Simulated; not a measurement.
# V_F (site 2) (−1) in a 32-atom cell of YF3 (Pnma), part 2 of 2

Wanted: the geometry of V_F (site 2) at charge −1 in YF3 (Pnma), and the states that it brings. We take a cell of 32 host atoms with 1 F taken out.

Plane-wave PAW DFT, PBEsol; relaxation and single points of a defect supercell at fixed charge in a uniform background.

So far: Set-up; Relaxation, PBEsol.

## 3. Levels and charges at this geometry

Level of this step: plane-wave PAW DFT, PBEsol; single point of a charged defect supercell on the structure relaxed with PBEsol; PAW set soft_1.

The relaxed structure is kept and the sampling changed to a 2×2×2 shifted mesh. This run also reports how far each state near the gap is spread.

The sampling is now a 2×2×2 shifted mesh.

Input file qm1.point/input.yaml:

```yaml
crystal:
  checkpoint: "../qm1.relax.run"
  host: checkpoint
total_charge: -1
basis:
  ecutwfc: 420
  xc_grid: 2
hamiltonian:
  xc: pbesol
  pseudopotentials: { kind: paw, paw: { folder: soft_1 }, xc_functional: pbe }
kpoints:
  mp_grid: { grid: [2, 2, 2], shift: [0.5, 0.5, 0.5] }
scf:
  occupations: { method: fermi_dirac, width: 0.01 }
  max_iter: 60
output:
  forces: true
  eigenvalues: true
  charged_corrections:
    epsilon: [2.82, 2.74, 2.68]
    static_epsilon: [10.04, 9.92, 15.72]
    defect_position: [0.361971, 0.260056, 0.574888]
  eigenstates: { localisation: true }
  populations: true
  band_densities: [{ bands: [v1, v1] }, { bands: [c1, c1] }]
  write_density: true
  write_potential: true
  volumetric_format: npy
checkpoint:
  read: "../qm1.relax.run"
  write: "../qm1.point.run"
  compress: false
  write_wavefunctions: false
  write_every: 100000
```

On the command line:

```
> dft run input.yaml --threads 4 --pin off --max-ram 15073MiB --backend cpu --events-out ev --progress --plain --runs-dir out
```

Numbers of over 12 decimals in the logs are rounded to 6 here.

Output:

```text
[...]
crystal.checkpoint: the structure is that of <dir>, a `relax` run, at its step 6: its result, under pbesol at a charge of -1 e; 31 atoms read, 0 with a starting moment; crystal.structure_sha256 for this input is
[...]
Crystal: 31 atoms, lattice volume = 378.365 Å³
Basis set: ecut = 420 eV, 7413 PW (Γ), exchange–correlation on 120×108×128 points (8 copies of the dense FFT grid, shifted against one another)
Bands: 156, of which v1, the nominal top of the filled ones, is band 125 counted from 1 (124 counted from 0)
Symmetry: 1 space group operations
[...]
k-points: 4 of 8 (time reversal used)
[...]
SCF iter   7: F=-48821.537013 eV  HF=-48821.537013 eV  |F-HF|=3.00e-9  |Δ(HF+E_count)|=   4.37e-9  Δρ=2.28e-6  dr2=1.73e-8  ethr=4.00e-11  ⟨swp⟩=10.8  Hψ=3757  notcnv=0
SCF 1 converged in 7 iterations: F = -48821.537013 eV  dr2 = 1.73e-8
[...]
SCF converged after 7 iterations
Free energy (F): -48821.537013 eV
[...]
Internal energy: -48821.537013 eV  (E = F + TS)
E sigma→0 (E₀):  -48821.537013 eV
Fermi energy:    12.374537 eV
[...]
--- Forces (eV/Å), atoms counted from 1 ---
  atom   1  Y     -0.00533798     0.01175683     0.01021918
  atom   2  Y     -0.09158792    -0.05600196    -0.00938077
  atom   3  Y      0.03878762    -0.00446504     0.02911210
  [... 1 atom left out ...]
  atom   5  Y     -0.02878157    -0.08128895    -0.00577072
  [... 7 atoms left out ...]
  atom  13  F     -0.04618368    -0.03045064    -0.05118687
  atom  14  F      0.02509645     0.08772056     0.01245468
  [... 3 atoms left out ...]
  atom  18  F      0.03104981    -0.00905515     0.05052026
  [... 2 atoms left out ...]
  atom  21  F      0.02687019    -0.00619809     0.02769898
  atom  22  F      0.01903555     0.00738160     0.03257911
  [... 1 atom left out ...]
  atom  24  F     -0.00561397     0.07451627    -0.03365391
  [... 5 atoms left out ...]
  atom  30  F     -0.00748581    -0.01574494    -0.01934911
  [... 1 atom left out ...]
  max |Σ_I F_I| component: 1.13e-5 eV/Å
[...]
F Makov-Payne    = n/a  (the rows are of the electrons' constant alone; dft place-levels tells what screens the charge)
[...]
--- Band table (eV) ---
[...]
[... further k-points left out ...]
--- Löwdin populations: 31 sites ---
  site symbol       q [e]
     0      Y      9.6875
     1      Y      9.8968
     2      Y      9.9089
  [... 1 atom left out ...]
     4      Y      9.9192
  [... 7 atoms left out ...]
    12      F      7.4216
    13      F      7.4257
  [... 3 atoms left out ...]
    17      F      7.4456
  [... 2 atoms left out ...]
    20      F      7.4523
    21      F      7.4507
  [... 1 atom left out ...]
    23      F      7.4120
  [... 5 atoms left out ...]
    29      F      7.4211
  [... 1 atom left out ...]
  spilling = 0.003058 (of n_electrons = 250.000000)
--- Band densities, each state counted as filled ---
  window                                       electrons  max residual (eV)  cut levels
  bands: [v1, v1]                               2.000000             2.7e-9           0
  bands: [c1, c1]                               2.000000             2.4e-4           0
```

Wall time 13 s (4 threads of Arm Neoverse V1, shared host); peak memory 1.3 GiB.

In the SCF lines HF is the Harris–Foulkes energy and dr2 the Hartree energy of the density residual, in eV; the loop may stop once dr2 is under the threshold and the program's other checks hold. Hψ counts applications of the Hamiltonian.

Under PBEsol at a 2×2×2 shifted mesh the largest force component on this structure is 0.09 eV/Å.

States next to the filling edge at the first k-point, on the run's own zero (eigenstates.tsv). The participation number counts the atoms that a state is spread over, of 31; bands count from 0.

```
spin  band  energy (eV)  occupation  participation  largest share on  share
both   119        5.097        2.00           14.7               F20   0.13
both   120        5.126        2.00           14.6               F12   0.12
both   121        5.152        2.00           18.2               F17   0.08
both   122        5.259        2.00            9.6               F31   0.20
both   123        5.400        2.00            2.8               F23   0.58
both   124       11.431        2.00            7.9                Y5   0.20
both   125       13.219        0.00           14.1                Y1   0.16
both   126       13.335        0.00           14.9                Y7   0.14
both   127       13.452        0.00           14.7                Y8   0.15
both   128       13.492        0.00           13.4                Y8   0.18
both   129       13.556        0.00           11.3                Y4   0.19
```

Under PBEsol at the first k-point of a 2×2×2 shifted mesh, the highest filled state is spread over 8 of 31 atoms, and the lowest empty one, 1.79 eV above it, is spread over 14 of 31 atoms.

Valence electrons by atom (Löwdin), nearest atoms first, with the excess over far atoms of the same element, which can also hold differences between inequivalent host sites (the log counts sites from 0):

```
atom  distance from the centre (Å)  electrons  excess
  Y2                          2.17      9.897   0.244
  Y3                          2.17      9.909   0.256
  Y5                          2.22      9.919   0.267
 F24                          2.52      7.412  -0.037
 F14                          2.58      7.426  -0.023
 F18                          2.60      7.446  -0.003
 F30                          2.60      7.421  -0.028
 F13                          2.63      7.422  -0.027
```

Smooth density of the highest filled band in the bc plane at fractional x = 0.362, through the centre, with atoms of Y and F within 0.45 Å of it.

Values in Å⁻³, 13 rows by 16 columns, each cell a mean:
```
0.02 0.00 0.00 0.00 0.00 0.00 0.00 0.00 0.00 0.00 0.00 0.00 0.00 0.00 0.03 0.07
0.03 0.04 0.02 0.00 0.00 0.00 0.00 0.00 0.00 0.00 0.00 0.00 0.00 0.00 0.01 0.02
0.02 0.02 0.02 0.01 0.00 0.00 0.00 0.00 0.00 0.00 0.00 0.00 0.00 0.00 0.00 0.01
0.01 0.06 0.11 0.09 0.04 0.02 0.01 0.00 0.00 0.00 0.00 0.00 0.00 0.00 0.00 0.00
0.02 0.05 0.11 0.14 0.12 0.08 0.03 0.01 0.00 0.00 0.00 0.00 0.00 0.00 0.00 0.00
0.01 0.03 0.07 0.12 0.15 0.13 0.09 0.04 0.01 0.00 0.00 0.00 0.00 0.00 0.00 0.00
0.00 0.01 0.03 0.07 0.12 0.14 0.11 0.06 0.02 0.00 0.00 0.00 0.00 0.00 0.00 0.00
0.01 0.02 0.00 0.01 0.04 0.07 0.07 0.04 0.01 0.00 0.01 0.00 0.00 0.00 0.00 0.00
0.01 0.01 0.00 0.00 0.00 0.00 0.01 0.01 0.00 0.00 0.00 0.00 0.00 0.00 0.00 0.00
0.00 0.00 0.00 0.00 0.00 0.00 0.01 0.01 0.00 0.00 0.00 0.00 0.00 0.00 0.00 0.00
0.00 0.00 0.00 0.00 0.00 0.00 0.00 0.00 0.00 0.00 0.00 0.00 0.00 0.00 0.00 0.00
0.01 0.00 0.00 0.00 0.00 0.00 0.00 0.00 0.00 0.00 0.00 0.00 0.00 0.00 0.00 0.00
0.00 0.00 0.00 0.00 0.00 0.00 0.00 0.00 0.00 0.00 0.00 0.00 0.00 0.01 0.02 0.02
```
Columns run along b (7.7 Å), rows up along c (9.3 Å). Atoms in or near the plane, at fractional coordinates: Y at (0.04, 0.83), F at (0.06, 0.11), F at (0.66, 0.32), F at (0.06, 0.41).

Smooth density of the lowest empty band in the bc plane at fractional x = 0.362, through the centre, with atoms of Y and F within 0.45 Å of it.

Ten steps, logarithmic in the rise over the least value, from '0' (0.000 Å⁻³) to '9' (0.064 Å⁻³), each cell a mean:
```
621123456435531014788
844433567755764113689
856644467885886312568
777765456887687521356
787775445677577530235
566676544455456531123
244566655433334431110
133456666532123221000
233335677653022211001
333323567765201100001
234421367776410100001
024442256776421111000
332454246665310133210
476355556664231134433
578535666663365135554
545424666654255224565
431102454443102113555
431000233221000112344
221000012322100011223
100000001222100011111
110000000111100011100
342000000000010023320
254112220011023124542
212013343123212225675
```
Columns run along b (7.7 Å), rows up along c (9.3 Å). Atoms in or near the plane, at fractional coordinates: Y at (0.04, 0.83), F at (0.06, 0.11), F at (0.66, 0.32), F at (0.06, 0.41).

Electrostatic potential energy in the bc plane at fractional x = 0.362, through the centre, with atoms of Y and F within 0.45 Å of it. With pseudopotentials it is smooth inside the atoms' cores, unlike the true potential.

Ten even steps from '_' (-33 eV) to '@' (14 eV), each cell a mean:
```
++##%%@@@@@@@@@@%%%%####%%%%%%##%%%%##++==
__::**%%@@@@@@@@%%##++==++##%%@@@@%%**--__
____::**%%@@@@@@%%##==....==##%%@@%%##--__
______--##@@@@@@%%##++..__..++%%%%%%%%++__
______::**%%@@@@@@%%##==::..==##%%%%%%##==
++::..--**%%@@@@@@@@%%##**==++##%%##**%%##
%%##****##%%@@@@@@@@@@%%%%####%%%%%%##%%@@
@@@@@@%%@@@@@@@@@@@@@@@@%%%%%%%%@@@@@@@@@@
@@@@@@@@@@@@@@@@@@@@@@@@@@%%%%@@@@@@@@@@@@
@@@@@@@@@@@@@@@@@@@@@@@@@@@@@@@@@@@@@@@@@@
@@@@@@@@@@@@@@@@@@@@@@@@@@@@@@@@@@@@@@@@@@
@@@@@@@@@@@@@@@@@@@@@@@@@@@@@@@@@@@@@@@@@@
==**@@@@@@@@@@@@@@@@@@@@@@@@@@@@@@@@@@@@##
____==%%@@%%%%%%%%%%@@@@####@@@@@@@@@@@@**
..____**@@%%######%%%%%%++::==%%@@@@@@@@%%
##::..==%%%%##**++**%%%%##--..++@@@@%%%%%%
%%%%##%%@@@@%%##****##%%@@##++**@@@@@@%%%%
%%@@@@@@@@@@%%%%######%%@@@@@@@@@@@@@@%%%%
%%@@@@@@@@@@@@@@%%%%%%%%@@@@@@@@@@@@@@@@%%
##%%@@@@@@@@@@@@@@@@%%@@@@@@@@@@@@@@@@@@%%
..--##@@@@@@@@@@@@@@@@@@@@@@@@@@@@@@@@@@**
..__::%%@@@@@@@@@@@@@@@@%%##%%@@@@@@@@@@##
++__..++@@@@@@@@@@@@@@@@%%==--##@@@@@@@@@@
%%**++##@@@@@@@@@@%%%%%%@@##--++%%%%%%%%%%
```
Columns run along b (7.7 Å; values clipped at the 3rd and 97th percentile), rows up along c (9.3 Å). Atoms in or near the plane, at fractional coordinates: Y at (0.04, 0.83), F at (0.06, 0.11), F at (0.66, 0.32), F at (0.06, 0.41).

## 4. Single point

The energy is taken again at a 2×2×2 shifted mesh, on the same structure.

Input file qm1.s4/input.yaml:

```yaml
crystal:
  checkpoint: "../qm1.relax.run"
  host: checkpoint
total_charge: -1
basis:
  ecutwfc: 420
  xc_grid: 2
hamiltonian:
  xc: pbesol
  pseudopotentials: { kind: paw, paw: { folder: soft_1 }, xc_functional: pbe }
kpoints:
  mp_grid: { grid: [2, 2, 2], shift: [0.5, 0.5, 0.5] }
scf:
  occupations: { method: fermi_dirac, width: 0.01 }
  max_iter: 60
  eigensolver: { kind: davidson }
output:
  forces: true
  eigenvalues: true
  charged_corrections:
    epsilon: [2.82, 2.74, 2.68]
    static_epsilon: [10.04, 9.92, 15.72]
    defect_position: [0.361971, 0.260056, 0.574888]
checkpoint:
  write: "../qm1.s4.run"
  compress: false
  write_wavefunctions: false
  write_every: 100000
```

Output:

```text
[...]
Crystal: 31 atoms, lattice volume = 378.365 Å³
Basis set: ecut = 420 eV, 7413 PW (Γ), exchange–correlation on 120×108×128 points (8 copies of the dense FFT grid, shifted against one another)
Bands: 156, of which v1, the nominal top of the filled ones, is band 125 counted from 1 (124 counted from 0)
Symmetry: 1 space group operations
[...]
k-points: 4 of 8 (time reversal used)
[...]
SCF iter   1: F=—  HF=-48837.921833 eV  |F-HF|=—  |Δ(HF+E_count)|=         —  Δρ=1.28e-1  dr2=6.09e1  ethr=1.00e-1  ⟨swp⟩=4.0  Hψ=1864  notcnv=0
[...]
SCF iter   6: F=—  HF=-48821.537050 eV  |F-HF|=—  |Δ(HF+E_count)|=   1.01e-3  Δρ=9.01e-4  dr2=1.80e-3  ethr=2.85e-6  ⟨swp⟩=7.2  Hψ=1677  notcnv=0  defer=5
[...]
Internal energy: -48821.537013 eV  (E = F + TS)
E sigma→0 (E₀):  -48821.537013 eV
Fermi energy:    12.374536 eV
[...]
--- Forces (eV/Å), atoms counted from 1 ---
  atom   1  Y     -0.00533917     0.01176216     0.01023115
  atom   2  Y     -0.09158143    -0.05597525    -0.00937640
  atom   3  Y      0.03877868    -0.00447012     0.02912106
  [... 1 atom left out ...]
  atom   5  Y     -0.02880294    -0.08126981    -0.00578576
  [... 7 atoms left out ...]
  atom  13  F     -0.04618249    -0.03044766    -0.05118417
  atom  14  F      0.02509488     0.08772282     0.01245908
  [... 3 atoms left out ...]
  atom  18  F      0.03105082    -0.00905770     0.05052625
  [... 2 atoms left out ...]
  atom  21  F      0.02687134    -0.00619530     0.02770190
  atom  22  F      0.01903283     0.00738165     0.03257566
  [... 1 atom left out ...]
  atom  24  F     -0.00561318     0.07451504    -0.03365443
  [... 5 atoms left out ...]
  atom  30  F     -0.00748598    -0.01574718    -0.01934513
  [... 1 atom left out ...]
  max |Σ_I F_I| component: 1.36e-5 eV/Å
[...]
--- Band table (eV) ---
[...]
[... further k-points left out ...]
[key lines of the parts left out:]
SCF converged after 11 iterations
Free energy (F): -48821.537013 eV
```

Wall time 23 s (4 threads); peak memory 1.5 GiB; 89 s of CPU time.

Under PBEsol at a 2×2×2 shifted mesh the largest force component on this structure is 0.09 eV/Å. Filled and empty levels lie 1.67 eV apart.

## 5. Single point on the relaxed structure

The energy is taken again at a 2×2×2 shifted mesh, on the same structure.

qm1.s5/input.yaml, as its differences from qm1.s4/input.yaml of step 4:

```diff
@@ -15,3 +15,3 @@
   max_iter: 60
-  eigensolver: { kind: davidson }
+  mixing: { algorithm: broyden }
 output:
@@ -24,3 +24,3 @@
 checkpoint:
-  write: "../qm1.s4.run"
+  write: "../qm1.s5.run"
   compress: false
```

Output:

```text
[...]
Crystal: 31 atoms, lattice volume = 378.365 Å³
Basis set: ecut = 420 eV, 7413 PW (Γ), exchange–correlation on 120×108×128 points (8 copies of the dense FFT grid, shifted against one another)
Bands: 156, of which v1, the nominal top of the filled ones, is band 125 counted from 1 (124 counted from 0)
Symmetry: 1 space group operations
[...]
k-points: 4 of 8 (time reversal used)
[...]
SCF iter   1: F=—  HF=-48838.445645 eV  |F-HF|=—  |Δ(HF+E_count)|=         —  Δρ=1.30e-1  dr2=6.22e1  ethr=3.10e-3  ⟨swp⟩=6.0  Hψ=2098  notcnv=0  defer=69
[...]
SCF iter  11: F=-48821.537013 eV  HF=-48821.537013 eV  |F-HF|=1.43e-8  |Δ(HF+E_count)|=   1.88e-7  Δρ=3.47e-6  dr2=3.99e-8  ethr=4.00e-11  ⟨swp⟩=15.8  Hψ=2807  notcnv=0
SCF 1 converged in 11 iterations: F = -48821.537013 eV  dr2 = 3.99e-8
[...]
SCF converged after 11 iterations
Stability not checked: this state was not tested for a lower state beside it, because the mixer in use, unlike msr1, does not test its closes by its own steps (another_mixer; see scf.mixing.algorithm and scf.lower_state_search)
Free energy (F): -48821.537013 eV
[...]
Internal energy: -48821.537013 eV  (E = F + TS)
E sigma→0 (E₀):  -48821.537013 eV
Fermi energy:    12.374504 eV
[...]
--- Forces (eV/Å), atoms counted from 1 ---
  atom   1  Y     -0.00533391     0.01176496     0.01026127
  atom   2  Y     -0.09155370    -0.05592866    -0.00937887
  atom   3  Y      0.03878417    -0.00449969     0.02915381
  [... 1 atom left out ...]
  atom   5  Y     -0.02884316    -0.08122306    -0.00579514
  [... 7 atoms left out ...]
  atom  13  F     -0.04617543    -0.03044738    -0.05118384
  atom  14  F      0.02509535     0.08771217     0.01246143
  [... 3 atoms left out ...]
  atom  18  F      0.03105079    -0.00906131     0.05052870
  [... 2 atoms left out ...]
  atom  21  F      0.02686843    -0.00619167     0.02769061
  atom  22  F      0.01904081     0.00738043     0.03256981
  [... 1 atom left out ...]
  atom  24  F     -0.00560816     0.07451268    -0.03365266
  [... 5 atoms left out ...]
  atom  30  F     -0.00748985    -0.01574420    -0.01934224
  [... 1 atom left out ...]
  max |Σ_I F_I| component: 3.07e-5 eV/Å
[...]
--- Band table (eV) ---
[...]
[... further k-points left out ...]
```

It took 14 s on 4 threads; peak memory 1.3 GiB; 55 s of CPU time.

Under PBEsol at a 2×2×2 shifted mesh the largest force component on this structure is 0.09 eV/Å. Filled and empty levels lie 1.67 eV apart.

## 6. A series in threads

qm1.s0/input.yaml, as its differences from qm1.s5/input.yaml of step 5:

```diff
@@ -15,3 +15,2 @@
   max_iter: 60
-  mixing: { algorithm: broyden }
 output:
@@ -24,3 +23,3 @@
 checkpoint:
-  write: "../qm1.s5.run"
+  write: "../qm1.s0.run"
   compress: false
```

Single points on the same structure, on Arm Neoverse V1, shared host:

```
setting  threads  energy less the last (eV)  largest force (eV/Å)  SCF cycles  time  peak memory (GiB)
      1        1                     0.0000                 0.092          10  51 s               0.74
      2        2                     0.0000                 0.092          10  26 s               0.92
      4        4                     0.0000                 0.092          10  14 s                1.3
      8        4                     0.0000                 0.092          10  14 s                1.3
```

From the caveats of place-levels on the PBEsol run of this state at a 2×2×2 shifted mesh, each cut to its opening words:

- charge −1: its alignment with the host at atomic sites is doubtful: the mean over the far sites moves by -0.0604 eV from their farther parts to their nearer, more than [...]
- charge −1: the far atoms show a dipole or second moment of the defect's charge, for which the correction takes or leaves out 0.939 eV: further moments aren't read, and [...]
- charge −1: its displacements don't fall off away from the defect: farther atoms stand 0.04 Å off the host's places

## 7. What came out

- charge: −1
- total moment: none, the run has no spin polarisation
- energy gained in the first finished relaxation of this state as set up: 0.80 eV, from the randomly displaced start
- largest displacement from the ideal sites: 0.13 Å
- atoms nearest to the centre: Y 2.17, Y 2.17, Y 2.22, F 2.52, F 2.58, F 2.60, F 2.60, F 2.63 Å
- correction by place-levels, image charge and alignment (PBEsol): 0.42 eV
- highest filled state at the first k-point: spread over 8 of 31 atoms
- lowest empty state at the first k-point: 1.79 eV above it, spread over 14 of 31 atoms

At charge −1 the cell relaxes by 0.80 eV from its start (a figure that depends in part on that start) in its first finished relaxation; after the last one (PBEsol) atoms stand up to 0.13 Å from the ideal sites; at the first k-point the highest filled state is spread over 8 of 31 atoms and the lowest empty one lies 1.79 eV above it. place-levels (PBEsol) holds charge −1 at 0 μB, and puts (0/−1) at 6.60 eV above the valence top, with a gap of 7.89 eV. The energy fell by 0.802 eV from the randomly displaced start; against the sites as typed, Y3 ends farthest off, by 0.13 Å, once the mean shift is taken out. Against a neutral run at the same places, place-levels reads the difference in charge as narrow (1.03 Å where it is widest against the cell, wide from 1.10 Å); the carrier so read can be that of either run. Limits: the images are only 7.7 Å apart; PBEsol makes the gap too small and tends to spread out bound carriers.

[Logs are printed without paths, hosts, clocks, repeated set-up lines and the standing remarks that a program may print on its own settings, such as how far it seeks lower states.]

[Hosts, paths, dates, database ids (printed as entryN), source tags and the programs' standing remarks are cut or masked in the printed files.]

[A defect's name tells the site on which it was built; relaxed atoms can leave that site.]

[For some hosts the program warned that the k-mesh of the response run may be too coarse for force constants and the static dielectric constant; such warnings are not shown here.]
